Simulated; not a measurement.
Computed results, one entry a study.

```
! title: Ta3P (P4_2/n): relaxation for a chemical potential
! method: plane-wave PAW DFT, r2SCAN; relaxation of a reference phase for chemical potentials; PAW set soft_1
! program: unnamed code
! settings: cutoff 500 eV, 4×4×8 k-mesh, smearing width 0.05 eV, PAW set soft 1
! cost: 1 run, 15 min in all on 4 threads of Arm Neoverse V1, shared host (the runs of this entry)
! formation energy from Ta (bcc) and P (black phosphorus): -0.670 eV/atom
! volume per atom, start and end: 16.25 and 16.24 Å³
! cell vectors at the end, lengths: 10.168, 10.168, 5.026 Å
CELL_PARAMETERS angstrom
10.16765 0.00000 0.00000
0.00000 10.16765 0.00000
0.00000 0.00000 5.02598
ATOMIC_POSITIONS crystal
Ta 0.90941 0.40549 0.49142
Ta 0.09451 0.40941 0.99142
Ta 0.90549 0.59059 0.99142
Ta 0.09059 0.59451 0.49142
Ta 0.59059 0.09451 0.00858
Ta 0.40549 0.09059 0.50858
Ta 0.59451 0.90941 0.50858
Ta 0.40941 0.90549 0.00858
Ta 0.85442 0.00434 0.25582
Ta 0.49566 0.35442 0.75582
Ta 0.50434 0.64558 0.75582
Ta 0.14558 0.99566 0.25582
Ta 0.64558 0.49566 0.24418
Ta 0.00434 0.14558 0.74418
Ta 0.99566 0.85442 0.74418
Ta 0.35442 0.50434 0.24418
Ta 0.80322 0.29469 0.99629
Ta 0.20531 0.30322 0.49629
Ta 0.79469 0.69678 0.49629
Ta 0.19678 0.70531 0.99629
Ta 0.69678 0.20531 0.50371
Ta 0.29469 0.19678 0.00371
Ta 0.70531 0.80322 0.00371
Ta 0.30322 0.79469 0.50371
P 0.79247 0.00933 0.75746
P 0.49067 0.29247 0.25746
P 0.50933 0.70753 0.25746
P 0.20753 0.99067 0.75746
P 0.70753 0.49067 0.74254
P 0.00933 0.20753 0.24254
P 0.99067 0.79247 0.24254
P 0.29247 0.50933 0.74254
```

[Logs are printed without paths, hosts, clocks, repeated set-up lines and the standing remarks that a program may print on its own settings, such as how far it seeks lower states.]

[Hosts, paths, dates, database ids (printed as entryN), source tags and the programs' standing remarks are cut or masked in the printed files.]
